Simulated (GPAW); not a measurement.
A computed C K-edge spectrum of one site in a crystal of C, Co and Y, with its zero at a photon energy of about 278.1 eV (LDA puts this hole about 3 eV below PBE, itself good to a few eV). Method: GPAW, LDA, excited-electron core hole (neutral cell) in a small cell, dipole transitions, broadening that rises with energy.

Energy from the lowest empty level; intensity scaled to a mean of 1 over the first 20 eV:

```csv
E (eV),intensity
-2.0,0.00
-1.5,0.00
-1.0,0.00
-0.5,0.08
0.0,0.46
0.5,1.12
1.0,1.37
1.5,1.05
2.0,0.69
2.5,0.66
3.0,1.00
3.5,1.21
4.0,1.57
4.5,1.96
5.0,1.68
5.5,1.11
6.0,0.98
6.5,1.28
7.0,1.55
7.5,1.68
8.0,1.71
8.5,1.53
9.0,1.30
9.5,1.26
10.0,1.33
10.5,1.37
11.0,1.29
11.5,1.14
12.0,0.98
12.5,0.81
13.0,0.63
13.5,0.48
14.0,0.38
14.5,0.33
15.0,0.30
15.5,0.28
16.0,0.29
16.5,0.35
17.0,0.46
17.5,0.60
18.0,0.74
18.5,0.85
19.0,0.90
19.5,0.93
20.0,0.95
20.5,0.99
21.0,1.03
21.5,1.06
22.0,1.05
22.5,1.00
23.0,0.92
23.5,0.84
24.0,0.77
24.5,0.71
25.0,0.67
25.5,0.64
26.0,0.61
26.5,0.59
27.0,0.57
27.5,0.56
28.0,0.56
28.5,0.57
29.0,0.59
29.5,0.62
30.0,0.65
30.5,0.68
31.0,0.70
31.5,0.71
32.0,0.70
```

**Question.** What surroundings does the absorber have?

A K edge sees empty p states; the first features are C p mixed into the empty d states of the Co neighbours, and the broad ones above probably into the cations' higher empty bands. It is atom 3 of YCoC (P4/mmm), with 2 Co at 1.81 Å (linear, site symmetry 4/mmm). Its main maxima below 24 eV lie at 0.9 eV (1.37), 4.5 eV (1.96), 7.9 eV (1.72), 10.4 eV (1.37) and 21.6 eV (1.06). A near-edge spectrum doesn't fix the structure by itself; it is matched against candidates. The hole lies in one spin channel, while the script sums the empty states of both and takes the lower zero; where the two channels are split, this blurs and shifts the curve. The starting moments shrank to 0.00 μB or less, so this is hardly a magnetic state. The holes are only 6.2 Å apart, so the shape is probably not converged with cell size; no larger cell was run here. The mesh is coarse (0.31 Å⁻¹ between points), so small maxima may be mesh ripples. The structure is a computed Materials Project entry and may be a hypothetical form.

Wall times of the underlying runs (GPAW, LDA, spin-polarised, YCoC, cutoff 430 eV), all on 4 MPI ranks of Intel Xeon Platinum 8559C (Emerald Rapids), shared host:

| run | atoms | k-mesh | spectrum's k-mesh | empty bands | core hole | wall time |
| --- | --- | --- | --- | --- | --- | --- |
| SCF | 3 | 7×7×7 | – | – | – | 10 s |
| core-level spectrum | 12 | 3×3×3 | 4×4×4 | 152 | XCH | 3.1 min |

[Banner, clock and machine lines of the logs are left out without a mark of their own.]

[Logs are printed without paths, hosts, clocks, repeated set-up lines and the standing remarks that a program may print on its own settings, such as how far it seeks lower states.]

[Hosts, paths, dates, database ids (printed as entryN), source tags and the programs' standing remarks are cut or masked in the printed files.]

[Lists of maxima count a maximum above −3 eV only where it reaches 4 % of the highest in the window and stands out from its surroundings by 2 % of it (1.5 % where it reaches 55 %); shoulders and weaker maxima are passed over, and of the rest the first, up to two pre-edge ones and the few strongest are named.]
